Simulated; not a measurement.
**Hf_Ca in CaO (Fm-3m), charge 0**

How does the lattice of CaO (Fm-3m) respond to Hf_Ca at charge 0, and which states lie at the filling edge? The model is a cell of 54 host atoms with 1 Ca taken out and 1 Hf put in.

Main program and level: unnamed code; plane-wave PAW DFT, r2SCAN; relaxation and single points of a defect supercell.

## (1) Set-up

The cell holds 54 atoms: 26 Ca, 27 O and 1 Hf. Cell: a = 10.173 Å, b = 10.173 Å, c = 10.173 Å, α = 60.0°, β = 60.0°, γ = 60.0°. It derives from CaO (space group Fm-3m). Nearest the centre at fractional (0.667, 0.667, 0.333): Hf51 at 0.00 Å, O32 at 2.40 Å, O28 at 2.40 Å, O44 at 2.40 Å, O34 at 2.40 Å, O46 at 2.40 Å, O50 at 2.40 Å, Ca45 at 3.39 Å.

Structure file:

```xyz
54
Lattice="0.0000 7.1931 7.1931 7.1931 0.0000 7.1931 7.1931 7.1931 0.0000" Properties=species:S:1:pos:R:3 pbc="T T T"
Ca    0.0000    0.0000    0.0000
O     2.3977    2.3977    2.3977
Ca    2.3977    2.3977    0.0000
O     4.7954    4.7954    2.3977
Ca    4.7954    4.7954    0.0000
O     7.1931    7.1931    2.3977
Ca    2.3977    0.0000    2.3977
O     4.7954    2.3977    4.7954
Ca    4.7954    2.3977    2.3977
O     7.1931    4.7954    4.7954
Ca    7.1931    4.7954    2.3977
O     9.5908    7.1931    4.7954
Ca    4.7954    0.0000    4.7954
O     7.1931    2.3977    7.1931
Ca    7.1931    2.3977    4.7954
O     9.5908    4.7954    7.1931
Ca    9.5908    4.7954    4.7954
O    11.9885    7.1931    7.1931
Ca    0.0000    2.3977    2.3977
O     2.3977    4.7954    4.7954
Ca    2.3977    4.7954    2.3977
O     4.7954    7.1931    4.7954
Ca    4.7954    7.1931    2.3977
O     7.1931    9.5908    4.7954
Ca    2.3977    2.3977    4.7954
O     4.7954    4.7954    7.1931
Ca    4.7954    4.7954    4.7954
O     7.1931    7.1931    7.1931
Ca    7.1931    7.1931    4.7954
O     9.5908    9.5908    7.1931
Ca    4.7954    2.3977    7.1931
O     7.1931    4.7954    9.5908
Ca    7.1931    4.7954    7.1931
O     9.5908    7.1931    9.5908
Ca    9.5908    7.1931    7.1931
O    11.9885    9.5908    9.5908
Ca    0.0000    4.7954    4.7954
O     2.3977    7.1931    7.1931
Ca    2.3977    7.1931    4.7954
O     4.7954    9.5908    7.1931
Ca    4.7954    9.5908    4.7954
O     7.1931   11.9885    7.1931
Ca    2.3977    4.7954    7.1931
O     4.7954    7.1931    9.5908
Ca    4.7954    7.1931    7.1931
O     7.1931    9.5908    9.5908
Ca    7.1931    9.5908    7.1931
O     9.5908   11.9885    9.5908
Ca    4.7954    4.7954    9.5908
O     7.1931    7.1931   11.9885
Hf    7.1931    7.1931    9.5908
O     9.5908    9.5908   11.9885
Ca    9.5908    9.5908    9.5908
O    11.9885   11.9885   11.9885
```

The host's dielectric constants go in as inputs: 3.85 for the electrons alone, 16.67 with the ions, computed on the host (DFPT, PBEsol, on the r2SCAN cell), and a cell off the functional's own equilibrium shifts the ionic part.

The cell's shortest repeat is 10.2 Å.

The total moment is held at 2 μB.

## (2) Relaxing the atoms, r2SCAN

Random displacements of about 0.05 Å break the site symmetry at the start, so that the relaxation can reach a distorted minimum if there is one. Forces are taken at one point at (¼, ¼, ¼). The moment is locked at 2 μB to get this spin state; other moments, where tried, are runs of their own.

File q0_M2.relax/input.yaml:

```yaml
crystal:
  lattice:
    - [0.0, 2.39769239, 2.39769239]
    - [2.39769239, 0.0, 2.39769239]
    - [2.39769239, 2.39769239, 0.0]
  atoms:
    - { symbol: Ca, position: [0.0, 0.0, 0.0] }
    - { symbol: O, position: [0.5, 0.5, 0.5] }
  supercell: [3, 3, 3]
  defects: [{ substitution: { at: 50, symbol: Hf } }]
basis:
  ecutwfc: 500
  xc_grid: 2
hamiltonian:
  xc: r2scan
  pseudopotentials: { kind: paw, paw: { folder: soft_1 } }
kpoints:
  mp_grid: { grid: [1, 1, 1], shift: [0.25, 0.25, 0.25] }
magnetization:
  spin_polarized: true
  initial_magnetization: 2
  spin_locking: { lock_magnetization: hard }
scf:
  occupations: { method: fixed }
  max_iter: 60
output:
  forces: true
  charged_corrections: { epsilon: 3.85, static_epsilon: 16.67 }
relax:
  f_tol: 0.02
  max_steps: 80
  random_displacement: { amplitude: 0.05, seed: 2869 }
checkpoint:
  write: "../q0_M2.relax.run"
  compress: false
  write_wavefunctions: true
  write_every: 100000
```

Run with:

```
$ dft run input.yaml --threads 4 --pin off --max-ram 15073MiB --backend cpu --events-out ev --progress --plain --runs-dir out
```

Numbers of over 12 decimals in the logs are rounded to 6 here.

What it wrote:

```text
[... repeated set-up lines and file paths are left out, and long positions are rounded to six places ...]
Warning: This run holds its total moment fixed (magnetization.spin_locking.lock_magnetization: hard) and mixes its density by anderson or broyden (scf.mixing.algorithm, typed or taken by auto). [...]
Engine: dft, aarch64-unknown-linux-gnu
Pseudopotentials: kind: paw
Pseudopotential: Ca, paw, valence charge 10, recommended cutoff 500 eV (meta_gga), soft_1/Ca.paw
Pseudopotential: O, paw, valence charge 6, recommended cutoff 500 eV (meta_gga), soft_1/O.paw
Pseudopotential: Hf, paw, valence charge 26, recommended cutoff 500 eV (meta_gga), soft_1/Hf.paw
Functional definition: r2SCAN
  parameter k0 = 0.174
  parameter k1 = 0.065
  parameter a1 = 4.9479
  exchange = r2scan_x(k0 = k0, k1 = k1, a1 = a1)
  correlation = r2scan_c
Crystal: 54 atoms, lattice volume = 744.345 Å³
Basis set: ecut = 500 eV, 18883 PW (Γ), exchange–correlation on 150×150×150 points (8 copies of the dense FFT grid, shifted against one another)
Bands: 279, of which v1, the nominal top of the filled ones, is band 224 counted from 1 (223 counted from 0)
Symmetry: 1 space group operations
k-points: 1
Non-local potential: Ca, projectors of the file, l = 0: 3, l = 1: 2, l = 2: 2
Non-local potential: O, projectors of the file, l = 0: 2, l = 1: 2, l = 2: 1
Non-local potential: Hf, projectors of the file, l = 0: 3, l = 1: 2, l = 2: 2, l = 3: 3
PAW form: soft (Blöchl's): semilocal exchange-correlation on the pseudo side does not see the compensation charge
PAW frozen core: Ca, regenerated for the run's functional (the file was generated under x = pbe(κ = 0.804, μ = 0.219515), c = pbe(β = 0.066725))
PAW frozen core: O, regenerated for the run's functional (the file was generated under x = pbe(κ = 0.804, μ = 0.219515), c = pbe(β = 0.066725))
PAW frozen core: Hf, regenerated for the run's functional (the file was generated under x = pbe(κ = 0.804, μ = 0.219515), c = pbe(β = 0.066725))
PAW one-centre angular grid: Ca, 302 points (default); XC on 160 Gauss nodes
PAW one-centre angular grid: O, 302 points (default); XC on 160 Gauss nodes
PAW one-centre angular grid: Hf, 974 points (default); XC on 224 Gauss nodes
Initial density: superposition of atomic densities (chi_scale 0.1, normalization cell, long waves kept (reshape's long-wave potential 0.16 eV rms))
Starting moments: Σ|m| = 2 μB on 54 of 54 sites
Initial wavefunctions: pseudopotential atomic-orbital guess
Functional: x = r2scan, c = r2scan; τ floored in thin density (d = 2e-4 eV/Å³)
SCF iter   1: F=—  HF=-78553.910408 eV  |F-HF|=—  |Δ(HF+E_count)|=         —  Δρ=4.75e-2 (↑4.75e-2 ↓4.60e-2)  dr2=5.63e1  dr2_τ=3.67e-1  dr2_m=2.11e-1  M=2.000 μB ∫|m|=2.024 μB  β_m=1.20  ethr=3.10e-3  ⟨swp⟩=5.0  Hψ=1733  notcnv=0  defer=104
preconditioner: auto → Resta (q_TF=auto, 2.507 Å⁻¹)  ε∞=3.2  [insulator: Δε(μ)=0.037 eV  Ē_g=17.938 eV  n_scr=180 (ndim 8)  ℏωp=26.8 eV  f_vac=0.000  ε∞_Penn≈3.2]
spin=Collinear: Resta preconditioning applied to the charge; magnetization (m = ρ↑ − ρ↓) channel mixes plain (no charge-response kernel on spin).
SCF iter   2: F=—  HF=-78547.667861 eV  |F-HF|=—  |Δ(HF+E_count)|=    6.24e0  Δρ=1.96e-2 (↑1.96e-2 ↓1.96e-2)  dr2=1.14e1  dr2_τ=2.36e-1  dr2_m=8.58e-3  M=2.000 μB ∫|m|=2.115 μB  β_m=1.20  ethr=3.10e-3  ⟨swp⟩=3.5  Hψ=1076  notcnv=0  defer=102  κ⁻¹=1.0e0(r=1)
SCF iter   3: F=—  HF=-78547.218080 eV  |F-HF|=—  |Δ(HF+E_count)|=   4.50e-1  Δρ=1.22e-2 (↑1.22e-2 ↓1.22e-2)  dr2=4.81e0  dr2_τ=5.11e-2  dr2_m=6.83e-4  M=2.000 μB ∫|m|=2.123 μB  β_m=1.20  ethr=2.55e-3  ⟨swp⟩=2.5  Hψ=824  notcnv=0  defer=98  κ⁻¹=3.5e-2(r=2)
SCF iter   4: F=—  HF=-78548.357348 eV  |F-HF|=—  |Δ(HF+E_count)|=    1.14e0  Δρ=4.80e-3 (↑4.80e-3 ↓4.78e-3)  dr2=6.37e-1  dr2_τ=9.16e-3  dr2_m=9.52e-4  M=2.000 μB ∫|m|=2.134 μB  β_m=1.20  ethr=1.07e-3  ⟨swp⟩=2.5  Hψ=925  notcnv=0  defer=97  κ⁻¹=7.8e-3(r=3)
SCF iter   5: F=—  HF=-78548.539569 eV  |F-HF|=—  |Δ(HF+E_count)|=   1.82e-1  Δρ=2.98e-3 (↑2.98e-3 ↓2.98e-3)  dr2=1.61e-1  dr2_τ=3.76e-3  dr2_m=6.35e-4  M=2.000 μB ∫|m|=2.142 μB  β_m=1.20  ethr=1.42e-4  ⟨swp⟩=2.5  Hψ=1055  notcnv=0  defer=104  κ⁻¹=1.3e-3(r=4)
SCF iter   6: F=—  HF=-78548.590529 eV  |F-HF|=—  |Δ(HF+E_count)|=   5.10e-2  Δρ=1.23e-3 (↑1.23e-3 ↓1.12e-3)  dr2=3.40e-2  dr2_τ=4.20e-4  dr2_m=1.96e-4  M=2.000 μB ∫|m|=2.139 μB  β_m=1.20  ethr=3.60e-5  ⟨swp⟩=4.0  Hψ=923  notcnv=0  defer=106  κ⁻¹=1.5e-4(r=5)
SCF iter   7: F=—  HF=-78548.593583 eV  |F-HF|=—  |Δ(HF+E_count)|=   3.05e-3  Δρ=8.16e-4 (↑8.16e-4 ↓7.41e-4)  dr2=1.23e-2  dr2_τ=2.58e-4  dr2_m=1.44e-4  M=2.000 μB ∫|m|=2.138 μB  β_m=1.20  ethr=7.59e-6  ⟨swp⟩=3.0  Hψ=957  notcnv=0  defer=106  κ⁻¹=1.3e-4(r=6)
SCF iter   8: F=—  HF=-78548.598045 eV  |F-HF|=—  |Δ(HF+E_count)|=   4.46e-3  Δρ=4.97e-4 (↑4.97e-4 ↓3.86e-4)  dr2=4.07e-3  dr2_τ=4.51e-5  dr2_m=5.18e-5  M=2.000 μB ∫|m|=2.135 μB  β_m=1.20  ethr=2.74e-6  ⟨swp⟩=3.5  Hψ=921  notcnv=0  defer=106  κ⁻¹=1.9e-5(r=7)
SCF iter   9: F=—  HF=-78548.600321 eV  |F-HF|=—  |Δ(HF+E_count)|=   2.28e-3  Δρ=4.06e-4 (↑4.06e-4 ↓3.10e-4)  dr2=2.74e-3  dr2_τ=2.34e-5  dr2_m=2.87e-5  M=2.000 μB ∫|m|=2.134 μB  β_m=1.20  ethr=9.07e-7  ⟨swp⟩=3.0  Hψ=965  notcnv=0  defer=106  κ⁻¹=7.0e-6(r=8)
SCF iter  10: F=—  HF=-78548.601507 eV  |F-HF|=—  |Δ(HF+E_count)|=   1.19e-3  Δρ=2.34e-4 (↑2.34e-4 ↓1.87e-4)  dr2=1.02e-3  dr2_τ=8.41e-6  dr2_m=1.02e-5  M=2.000 μB ∫|m|=2.130 μB  β_m=1.20  ethr=6.12e-7  ⟨swp⟩=3.0  Hψ=1000  notcnv=0  defer=106  κ⁻¹=1.8e-5(r=8)
SCF iter  11: F=—  HF=-78548.601735 eV  |F-HF|=—  |Δ(HF+E_count)|=   2.28e-4  Δρ=1.93e-4 (↑1.93e-4 ↓1.43e-4)  dr2=6.28e-4  dr2_τ=6.58e-6  dr2_m=7.73e-6  M=2.000 μB ∫|m|=2.129 μB  β_m=1.20  ethr=2.28e-7  ⟨swp⟩=3.0  Hψ=962  notcnv=0  defer=106  κ⁻¹=1.1e-5(r=8)
SCF iter  12: F=—  HF=-78548.601938 eV  |F-HF|=—  |Δ(HF+E_count)|=   2.03e-4  Δρ=1.60e-4 (↑1.60e-4 ↓1.03e-4)  dr2=4.06e-4  dr2_τ=2.43e-6  dr2_m=7.15e-6  M=2.000 μB ∫|m|=2.129 μB  β_m=1.20  ethr=1.40e-7  ⟨swp⟩=2.5  Hψ=914  notcnv=0  defer=106  κ⁻¹=9.2e-5(r=8)
SCF iter  13: F=—  HF=-78548.602061 eV  |F-HF|=—  |Δ(HF+E_count)|=   1.23e-4  Δρ=1.59e-4 (↑1.59e-4 ↓9.73e-5)  dr2=3.91e-4  dr2_τ=2.05e-6  dr2_m=7.01e-6  M=2.000 μB ∫|m|=2.129 μB  β_m=1.20  ethr=9.06e-8  ⟨swp⟩=2.5  Hψ=847  notcnv=0  defer=106  κ⁻¹=3.3e-5(r=8)
SCF iter  14: F=—  HF=-78548.602093 eV  |F-HF|=—  |Δ(HF+E_count)|=   3.17e-5  Δρ=1.60e-4 (↑1.60e-4 ↓9.76e-5)  dr2=3.95e-4  dr2_τ=2.06e-6  dr2_m=7.12e-6  M=2.000 μB ∫|m|=2.129 μB  β_m=1.20  ethr=8.73e-8  ⟨swp⟩=2.0  Hψ=661  notcnv=0  defer=106  κ⁻¹=3.1e-2(r=7)
[...]
relax step   6: F+E_penalty+E_count = -78549.70774399 eV  Δ(F+E_penalty+E_count) = +1.543e-2 eV  max|allowed force component| = 2.963e-1 eV/Å  Δτ_max = 0.0487 Å  (9 SCF iters, dr2 threshold 7.03e-6 eV, rejected (line search))
relax step   7: F+E_penalty+E_count = -78549.73511985 eV  Δ(F+E_penalty+E_count) = -1.195e-2 eV  max|allowed force component| = 5.375e-2 eV/Å  Δτ_max = 0.0243 Å  (13 SCF iters, accepted)
relax step   8: F+E_penalty+E_count = -78549.73765915 eV  Δ(F+E_penalty+E_count) = -2.539e-3 eV  max|allowed force component| = 6.914e-2 eV/Å  Δτ_max = 0.0167 Å  (11 SCF iters, dr2 threshold 6.85e-7 eV, accepted)
relax step   9: F+E_penalty+E_count = -78549.73822560 eV  Δ(F+E_penalty+E_count) = -5.664e-4 eV  max|allowed force component| = 6.836e-2 eV/Å  Δτ_max = 0.0196 Å  (11 SCF iters, dr2 threshold 1.13e-6 eV, accepted)
relax step  10: F+E_penalty+E_count = -78549.74109571 eV  Δ(F+E_penalty+E_count) = -2.870e-3 eV  max|allowed force component| = 9.980e-3 eV/Å  Δτ_max = 0.0070 Å  (6 SCF iters, dr2 threshold 4.57e-6 eV, accepted)
iter 1 solved again at ethr=2.42e-10 eV; its pass at ethr=3.10e-3 eV (dr2=1.09e-6 eV) is discarded
SCF iter   1: F=—  HF=-78549.741096 eV  |F-HF|=—  |Δ(HF+E_count)|=         —  Δρ=5.94e-6 (↑5.27e-6 ↓5.94e-6)  dr2=1.09e-6  dr2_τ=1.47e-8  dr2_m=9.27e-9  M=2.000 μB ∫|m|=2.193 μB  β_m=1.20  ethr=2.42e-10  ⟨swp⟩=1.0  Hψ=1374  notcnv=0  defer=101
SCF iter   2: F=—  HF=-78549.741096 eV  |F-HF|=—  |Δ(HF+E_count)|=   7.49e-8  Δρ=4.19e-6 (↑3.85e-6 ↓4.19e-6)  dr2=5.32e-7  dr2_τ=8.20e-9  dr2_m=2.16e-9  M=2.000 μB ∫|m|=2.193 μB  β_m=1.20  ethr=2.42e-10  ⟨swp⟩=1.5  Hψ=464  notcnv=0  defer=101  κ⁻¹=1.0e0(r=1)
SCF iter   3: F=—  HF=-78549.741096 eV  |F-HF|=—  |Δ(HF+E_count)|=   1.25e-7  Δρ=1.96e-6 (↑1.95e-6 ↓1.96e-6)  dr2=1.38e-7  dr2_τ=2.03e-9  dr2_m=1.01e-9  M=2.000 μB ∫|m|=2.193 μB  β_m=1.20  ethr=1.19e-10  ⟨swp⟩=2.0  Hψ=904  notcnv=0  defer=101  κ⁻¹=5.5e-2(r=2)
SCF iter   4: F=—  HF=-78549.741096 eV  |F-HF|=—  |Δ(HF+E_count)|=   3.31e-8  Δρ=1.23e-6 (↑1.23e-6 ↓1.16e-6)  dr2=5.02e-8  dr2_τ=6.42e-10  dr2_m=7.41e-10  M=2.000 μB ∫|m|=2.193 μB  β_m=1.20  ethr=2.23e-11  ⟨swp⟩=3.0  Hψ=1456  notcnv=0  κ⁻¹=3.0e-2(r=3)
SCF iter   5: F=-78549.741096 eV  HF=-78549.741096 eV  |F-HF|=3.04e-9  |Δ(HF+E_count)|=   7.81e-9  Δρ=7.98e-7 (↑6.97e-7 ↓7.98e-7)  dr2=2.17e-8  dr2_τ=1.65e-10  dr2_m=1.34e-10  M=2.000 μB ∫|m|=2.193 μB  ethr=1.12e-11  ⟨swp⟩=3.0  Hψ=1331  notcnv=0
SCF 11 converged in 5 iterations: F = -78549.741096 eV  dr2 = 2.17e-8
relax step  11: F+E_penalty+E_count = -78549.74109606 eV  Δ(F+E_penalty+E_count) = -3.456e-7 eV  max|allowed force component| = 1.002e-2 eV/Å  Δτ_max = 0.0000 Å  (5 SCF iters, accepted)
NSCF: frozen V_eff on 1 k-points
the band table was solved once a step of the walk had ended and its energy, with any forces and stress, was formed, with the checks that follow a solve (2535 applications of the Hamiltonian). They found nothing against the state; [...]
iter 1 solved again at ethr=4.85e-12 eV; its pass at ethr=3.10e-3 eV (dr2=2.17e-8 eV) is discarded
SCF iter   1: F=—  HF=-78549.741096 eV  |F-HF|=—  |Δ(HF+E_count)|=         —  Δρ=7.98e-7 (↑6.97e-7 ↓7.98e-7)  dr2=2.17e-8  dr2_τ=1.65e-10  dr2_m=1.34e-10  M=2.000 μB ∫|m|=2.193 μB  β_m=1.20  ethr=4.85e-12  ⟨swp⟩=2.0  Hψ=1694  notcnv=0
SCF iter   2: F=-78549.741096 eV  HF=-78549.741096 eV  |F-HF|=9.17e-10  |Δ(HF+E_count)|=  9.02e-10  Δρ=5.66e-7 (↑4.98e-7 ↓5.66e-7)  dr2=1.01e-8  dr2_τ=1.06e-10  dr2_m=5.73e-11  M=2.000 μB ∫|m|=2.193 μB  ethr=4.85e-12  ⟨swp⟩=2.0  Hψ=1014  notcnv=0
SCF 12 converged in 2 iterations: F = -78549.741096 eV  dr2 = 1.01e-8
NSCF: frozen V_eff on 1 k-points
the band table was solved once a step of the walk had ended and its energy, with any forces and stress, was formed, with the checks that follow a solve (1774 applications of the Hamiltonian). They found nothing against the state; [...]
SCF converged after 2 iterations
Stability not checked: this state was not tested for a lower state beside it, because the mixer in use, unlike msr1, does not test its closes by its own steps (another_mixer; see scf.mixing.algorithm and scf.lower_state_search)
Magnetization: 2.0000 μB (225.0000 up, 223.0000 down)
Absolute magnetization: 2.2020 μB (∫|ρ↑−ρ↓|, with the PAW one-centre terms)
Spin contamination: 0.0023 ħ² per cell (⟨S²⟩ above its minimum at these occupations)
Per-site moments (μB) at R_I (Å): [(0.028687, 0.983991), (-0.0016759, 0.988500), (0.012741, 0.988500), [... 51 left out ...]
Free energy (F): -78549.741096 eV
Harris-Foulkes:  -78549.741096 eV  (|F-HF|=9.17e-10)
Internal energy: -78549.741096 eV  (E = F + TS)
E sigma→0 (E₀):  -78549.741096 eV
Fermi energy:    12.063773 (↑ 12.063773, ↓ 7.575572) eV
--- Per-component energies (eV) ---
  E_band       = -3062.267637
  E_kinetic    = 11673.495693
  E_local      = -32472.636779  (includes V_loc(G=0)·N_el)
  E_nonlocal   = 3783.609551
  E_hartree    = 12178.292697
  E_xc         = -5526.281784
  E_vxc        = -7792.022591  (∫ρ·V_xc dr)
  E_paw        = -34816.771373  (= ΣΔE_a)
  E_vpaw       = -3086.829074  (= ΣTr[D̂ρ^β])
  E_aug_tail   = 0.007401  (compensation charges beyond the density's cutoff)
  E_vtau       = 475.524140  (kinetic-family band-sum trace: ∫τ·v_τ [+ j·A + Jᵃ·Aᵃ] dr)
  E_ewald      = -33363.178342
  E_core_change = -6.278160  (= ΣΔE_core)
  E_smearing   = -0.000000  (= −TS)
  E_closure    = 0.000000  (closes the sum)
  Σ components = -78549.741096   (vs F -78549.741096, Δ=0.00e0)
--- Forces (eV/Å), atoms counted from 1 ---
  atom   1  Ca     0.00240363     0.00321147    -0.00086267
  atom   2  O      0.00204953     0.00039327     0.00127998
  [... 25 atoms left out ...]
  atom  28  O     -0.00203178    -0.00902000    -0.00392104
  [... 3 atoms left out ...]
  atom  32  O     -0.00127251     0.00343856    -0.00839886
  [... 1 atom left out ...]
  atom  34  O     -0.00251226    -0.00062948     0.00112922
  atom  35  Ca    -0.00034305     0.00267437     0.00107521
  [... 8 atoms left out ...]
  atom  44  O      0.00188008     0.00177356     0.00101723
  atom  45  Ca    -0.00542100     0.00276685    -0.00243418
  atom  46  O     -0.00018092    -0.00171379     0.01012070
  [... 2 atoms left out ...]
  atom  49  Ca    -0.00853034    -0.00602604     0.00295666
  atom  50  O      0.00102339     0.01041354     0.00671759
  atom  51  Hf    -0.00202361    -0.00189572    -0.00103367
  [... 3 atoms left out ...]
  max |Σ_I F_I| component: 4.02e-2 eV/Å
--- Band table (eV) ---
  k-point 0 ↑: bands = ["-53.8784", "-31.3712", "-31.3359", "-31.3306", [... 271 left out ...] "15.9941", "16.0890", "16.0907", "16.1143"]
  k-point 0 ↓: bands = ["-53.7101", "-31.3298", "-31.2950", "-31.2886", [... 271 left out ...] "16.0639", "16.1494", "16.1502", "16.1724"]
--- Relaxed structure (11 steps of the walk, 10 accepted, 0 SCFs on fresh bases) ---
  F+E_penalty+E_count = -78549.74109606 eV   max|allowed force component| = 1.002e-2 eV/Å
  atoms:
    - { symbol: Ca, position: [0.001367, 0.000776, -0.000693] }
    - { symbol: O, position: [0.167423, 0.166707, 0.165611] }
    [... 25 atoms left out ...]
    - { symbol: O, position: [0.514845, 0.514005, 0.484553] }
    [... 3 atoms left out ...]
    - { symbol: O, position: [0.514647, 0.818262, 0.180108] }
    [... 1 atom left out ...]
    - { symbol: O, position: [0.515545, 0.819372, 0.486014] }
    - { symbol: Ca, position: [0.333275, 0.666686, 0.666851] }
    [... 8 atoms left out ...]
    - { symbol: O, position: [0.818790, 0.513812, 0.180101] }
    - { symbol: Ca, position: [0.667859, 0.331693, 0.333642] }
    - { symbol: O, position: [0.819684, 0.514932, 0.485982] }
    [... 2 atoms left out ...]
    - { symbol: Ca, position: [0.667792, 0.667184, -0.001717] }
    - { symbol: O, position: [0.819473, 0.819148, 0.181571] }
    - { symbol: Hf, position: [0.667169, 0.666593, 0.333067] }
    [... 3 atoms left out ...]
```

Wall time 8.4 min (4 threads of Arm Neoverse V2, shared host); peak memory 3.3 GiB.

The steps of the relaxation:

```tsv
step	energy less that of the first step (eV)	largest force component (eV/Å)
1	0.0000	1.1097
2	-0.3289	1.1235
3	-1.0867	0.1776
4	-1.1045	0.1349
5	-1.1161	0.1104
6	-1.1007	0.2963
7	-1.1280	0.0538
8	-1.1306	0.0691
9	-1.1311	0.0684
10	-1.1340	0.0100
11	-1.1340	0.0100
```

Relaxation step 6 was tried and not accepted.

The atoms that moved most (Å, from the sites as typed, ahead of the random displacement, the mean shift of all atoms taken out):

```tsv
atom	dx	dy	dz	length
O50	0.008	0.006	-0.205	0.205
O28	-0.008	-0.006	0.204	0.205
O46	0.009	-0.201	0.006	0.201
O32	-0.009	0.200	-0.006	0.201
O44	0.199	-0.010	-0.008	0.199
O34	-0.198	0.010	0.008	0.199
Ca33	0.010	-0.007	-0.007	0.014
Ca15	-0.009	0.007	0.007	0.014
```

The largest force component ends at 0.0100 eV/Å, within the tolerance of 0.02 eV/Å. The energy fell by 1.13 eV, counted from the randomly displaced start.

Neighbours of Hf51 at the end:

```tsv
atom	distance (Å)
O50	2.193
O28	2.193
O46	2.197
O32	2.197
O34	2.199
O44	2.199
Ca21	3.394
Ca9	3.395
Ca35	3.396
Ca13	3.396
Ca47	3.398
Ca37	3.398
Ca53	3.399
Ca49	3.399
Ca39	3.400
Ca45	3.400
```

(Part 1 of 2 ends here.)

[Logs are printed without paths, hosts, clocks, repeated set-up lines and the standing remarks that a program may print on its own settings, such as how far it seeks lower states.]

[Hosts, paths, dates, database ids (printed as entryN), source tags and the programs' standing remarks are cut or masked in the printed files.]

[A defect's name tells the site on which it was built; relaxed atoms can leave that site.]

[For some hosts the program warned that the k-mesh of the response run may be too coarse for force constants and the static dielectric constant; such warnings are not shown here.]
